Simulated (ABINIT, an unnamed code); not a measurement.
# CsI (Pm-3m): G0W0 on several meshes in ABINIT, part 2 of 2

How does the mesh move the gap of CsI (Pm-3m)?

ABINIT 10.8.3; PBE and many-body steps on it, plane waves. Known limits of the many-body steps: not at the basis limit; no spin-orbit coupling.

So far. Step 4 (4×4×4): The gap on the mesh goes from 3.88 eV to 5.67 eV, a correction of +1.79 eV. Step 5 (Empty states on the mesh, 6×6×6 mesh, 239 bands): On this mesh the gap is 3.883 eV.

### 6. Screening, 6×6×6 mesh, 219 bands, screening to 212.2 eV

This step: RPA screening on PBE, plane waves, norm-conserving pseudopotentials.

Contents of run.abi:

```
acell 3*1.0 Angstrom
rprim 
  4.566700000000 0.000000000000 0.000000000000
  0.000000000000 4.566700000000 0.000000000000
  0.000000000000 0.000000000000 4.566700000000
ntypat 2
znucl 55 53
natom 2
typat 1 2
xred 
  0.000000000000 0.000000000000 0.000000000000
  0.500000000000 0.500000000000 0.500000000000
pp_dirpath "pseudos"
pseudos "Cs.upf, I.upf"
ecut 31
ngkpt 6 6 6
nshiftk 1
shiftk 0 0 0
kptopt 1
chksymbreak 0
istwfk *1
occopt 1
irdwfk 1
optdriver 3
nband 219
ecuteps 7.8
inclvkb 2
awtr 1
symchi 1
indata_prefix "in"
outdata_prefix "out"
tmpdata_prefix "tmp"
```

The run is started by

```sh
OMP_NUM_THREADS=1 mpirun -n 4 abinit run.abi > log
```

Numbers of over 12 decimals in the logs are rounded to 6 here.

Log:

```text
.Version 10.8.3 of ABINIT. v10.8.2 released Aug 2026.

 Symmetries : space group Pm -3 m (#221); Bravais cP (primitive cubic)
[... echo of the input left out ...]
== DATASET  1 ==================================================================
-   mpi_nproc: 4, omp_nthreads: 1 (-1 if OMP is not activated)

--- !DatasetInfo
iteration_state: {dtset: 1, }
dimensions: {natom: 2, nkpt: 20, mband: 219, nsppol: 1, nspinor: 1, nspden: 1, mpw: 5400, }
cutoff_energies: {ecut:  31.0, pawecutdg:  -1.0, }
electrons: {nelect:   1.60000000E+01, charge:   0.00000000E+00, occopt:   1.00000000E+00, tsmear:   1.00000000E-02, }

 SCREENING: Calculation of the susceptibility and dielectric matrices

 Based on a program developped by R.W. Godby, V. Olevano, G. Onida, and L. Reining.
 Incorporated in ABINIT by V. Olevano, G.-M. Rignanese, and M. Torrent.
.Using double precision arithmetic ; gwpc =  8

[... cell and pseudopotentials left out ...]
--------------------------------------------------------------------------------

 ==== K-mesh for the wavefunctions ====
 Number of points in the irreducible wedge :    20
[... list of points left out ...]
 Together with 48 symmetry operations and time-reversal symmetry
 yields   216 points in the full Brillouin Zone.

 ==== Q-mesh for the screening function ====
 Number of points in the irreducible wedge :    20
[... list of points left out ...]
 Together with 48 symmetry operations and time-reversal symmetry
 yields   216 points in the full Brillouin Zone.

 setmesh: FFT mesh size selected  =    36x   36x   36
          total number of points  =        46656

 vcoul_init : cutoff-mode = AUXILIARY_FUNCTION
 q-points for optical limit:   1
     1)      0.000010    0.000020    0.000030

- screening: taking advantage of time-reversal symmetry
- Maximum band index for partially occupied states nbvw = 8
- Remaining bands to be divided among processors   nbcw = 211
- Number of bands treated by each node ~52

 Number of electrons calculated from density =   16.0000; Expected =   16.0000
 average of density, n =  0.024895
 r_s =    2.1245
 omega_plasma =   15.2200 [eV]

 calculating chi0 at frequencies [eV] :
  1    0.000000E+00    0.000000E+00
  2    0.000000E+00    1.521996E+01

--------------------------------------------------------------------------------
  q-point number  1        q = ( 0.000000, 0.000000, 0.000000) [r.l.u.]
--------------------------------------------------------------------------------
[... chi0 elements left out ...]
 For q-point:  0.000010 0.000020 0.000030
  dielectric constant =   3.0676
  dielectric constant without local fields =   3.7431

  Average fulfillment of the sum rule on Im[epsilon] for q-point    1 :     98.23  [%]
[... wings left out ...]
  q-point number  2        q = ( 0.166667, 0.000000, 0.000000) [r.l.u.]
--------------------------------------------------------------------------------
[... chi0 elements left out ...]
  Average fulfillment of the sum rule on Im[epsilon] for q-point    2 :    108.64  [%]

 [... 18 further q-points ...]
```

This step gave:

```
ε∞ with local fields, on this mesh, along the program's q direction : 3.068
the same without local fields                                       : 3.743
plasma frequency                                                    : 15.22 eV
plane waves in the screening matrix                                 : 691
```

### 7. 6×6×6

This step: G0W0 on PBE, plane waves, norm-conserving pseudopotentials.

run.abi: that of step 6 with these lines changed.

```diff
@@ -23,8 +23,17 @@
 irdwfk 1
-optdriver 3
+optdriver 4
 nband 219
+gwcalctyp 0
+ecutsigx 31
+symsigma 1
+nkptgw 2
+kptgw 
+  0.5000000000 0.5000000000 0.0000000000
+  0.0000000000 0.0000000000 0.0000000000
+bdgw 
+  6 10
+  6 11
 ecuteps 7.8
-inclvkb 2
-awtr 1
-symchi 1
+irdscr 1
+ppmodel 1
 indata_prefix "in"
```

Log:

```text
.Version 10.8.3 of ABINIT. v10.8.2 released Aug 2026.

 Symmetries : space group Pm -3 m (#221); Bravais cP (primitive cubic)
[... echo of the input left out ...]
== DATASET  1 ==================================================================
-   mpi_nproc: 4, omp_nthreads: 1 (-1 if OMP is not activated)

--- !DatasetInfo
iteration_state: {dtset: 1, }
dimensions: {natom: 2, nkpt: 20, mband: 219, nsppol: 1, nspinor: 1, nspden: 1, mpw: 5400, }
cutoff_energies: {ecut:  31.0, pawecutdg:  -1.0, }
electrons: {nelect:   1.60000000E+01, charge:   0.00000000E+00, occopt:   1.00000000E+00, tsmear:   1.00000000E-02, }

 SIGMA: Calculation of the GW corrections

 Based on a program developped by R.W. Godby, V. Olevano, G. Onida, and L. Reining.
 Incorporated in ABINIT by V. Olevano, G.-M. Rignanese, and M. Torrent.
.Using double precision arithmetic ; gwpc =  8

[... cell and pseudopotentials left out ...]
--------------------------------------------------------------------------------

 ==== K-mesh for the wavefunctions ====
 Number of points in the irreducible wedge :    20
[... list of points left out ...]
 Together with 48 symmetry operations and time-reversal symmetry
 yields   216 points in the full Brillouin Zone.

 ==== Q-mesh for screening function ====
 Number of points in the irreducible wedge :    20
[... list of points left out ...]
 Together with 48 symmetry operations and time-reversal symmetry
 yields   216 points in the full Brillouin Zone.

 vcoul_init : cutoff-mode = AUXILIARY_FUNCTION
 q-points for optical limit:   1
     1)      0.000010    0.000020    0.000030
 setmesh: FFT mesh size selected  =    45x   45x   45
          total number of points  =        91125

 Number of electrons calculated from density =   16.0000; Expected =   16.0000
[...]
number of omega for Sigma on real axis              0
 max omega for Sigma on real axis  [eV]           0.00
 zcut for avoiding poles [eV]                     0.10

 EPSILON^-1 parameters (SCR file):
 dimension of the eps^-1 matrix on file            691
 dimension of the eps^-1 matrix used               691
 number of plane-waves for wavefunctions          5257
 number of bands                                   219
 number of q-points in IBZ                          20
 number of frequencies                               2
 number of real frequencies                          1
 number of imag frequencies                          1

 matrix elements of self-energy operator (all in [eV])

 Perturbative Calculation

--- !SelfEnergy_ee
iteration_state: {dtset: 1, }
kpoint     : [   0.500,    0.500,    0.000, ]
spin       : 1
KS_gap     :    4.255
QP_gap     :    6.090
Delta_QP_KS:    1.835
data: !SigmaeeData |
     Band     E0 <VxcDFT>   SigX SigC(E0)      Z dSigC/dE  Sig(E)    E-E0       E
        6   0.521 -10.692 -14.039   1.469   0.796  -0.256 -12.187  -1.495  -0.974
        7   0.521 -10.692 -14.039   1.469   0.796  -0.256 -12.187  -1.495  -0.974
        8   1.377 -11.174 -14.176   1.282   0.800  -0.249 -12.551  -1.377  -0.000
[...]
--- !SelfEnergy_ee
iteration_state: {dtset: 1, }
kpoint     : [   0.000,    0.000,    0.000, ]
spin       : 1
KS_gap     :    3.968
QP_gap     :    5.771
Delta_QP_KS:    1.802
data: !SigmaeeData |
     Band     E0 <VxcDFT>   SigX SigC(E0)      Z dSigC/dE  Sig(E)    E-E0       E
[...]
10   5.570  -6.930  -3.272  -3.084   0.840  -0.190  -6.447   0.483   6.053
       11   5.570  -6.930  -3.272  -3.084   0.840  -0.190  -6.447   0.483   6.053

== END DATASET(S) ==============================================================
================================================================================

 -outvars: echo values of variables after computation  --------
           etotal      0.0000000000E+00
            nband         219
             nkpt          20
          spgroup         221
 [... the other variables as echoed above ...]

 Calculation completed.
```

Numbers from this step:

```
G0W0 gap on the points computed              : 5.672 eV
starting gap on the mesh                     : 3.883 eV
k of the valence top                         : 0.5, 0.5, 0
k of the conduction bottom                   : 0, 0, 0
Z at the valence top                         : 0.8
Z at the conduction bottom                   : 0.844
least direct G0W0 gap on the computed points : 5.77 eV
```

Against G0W0 in ABINIT (4×4×4 mesh, 219 bands, screening to 212.2 eV, Godby-Needs plasmon pole), the gap moves by +0.001 eV.

### 8. Side by side

```csv
run,mesh,bands,screening cutoff (eV),DFT gap (eV),gap on the mesh (eV),direct (eV),ε∞ used
4×4×4,4×4×4,219,212.2,3.883,5.671,5.770,3.12
6×6×6,6×6×6,219,212.2,3.883,5.672,5.770,3.07
```

### 9. Results

```
4×4×4        : 5.671 eV
6×6×6        : 5.672 eV
known limits : not at the basis limit; no spin-orbit coupling
```

6×6×6: no change against 4×4×4. Bands and cutoff are finite, so the gap is not at the basis limit. The miss can reach some tenths of an eV and take either sign; the mesh is an error of its own. In the G0W0 runs levels were corrected at 2 k points alone, so a gap called «on the mesh» is the least over those, and an edge elsewhere would be missed. The many-body steps are scalar-relativistic: spin-orbit coupling is not in them.

[Paths, hosts, dates, memory and timing lines, banners, echoed tables and standing remarks are left out of the program output.]

[Logs are printed without paths, hosts, clocks, repeated set-up lines and the standing remarks that a program may print on its own settings, such as how far it seeks lower states.]

[Runs of the session that timed out or met a known fault of the program may be left out.]

[Hosts, paths, dates, database ids (printed as entryN), source tags and the programs' standing remarks are cut or masked in the printed files.]

[G0W0 gaps are taken among the corrected bands and points alone; a level outside them can change the order at an edge.]

[Where the unnamed code stands beside ABINIT at settings called matched, ABINIT's density can come from a denser mesh and the files from another edition; pairs whose starting gaps differed by over 0.03 eV were left out, so agreement reads better than it is.]
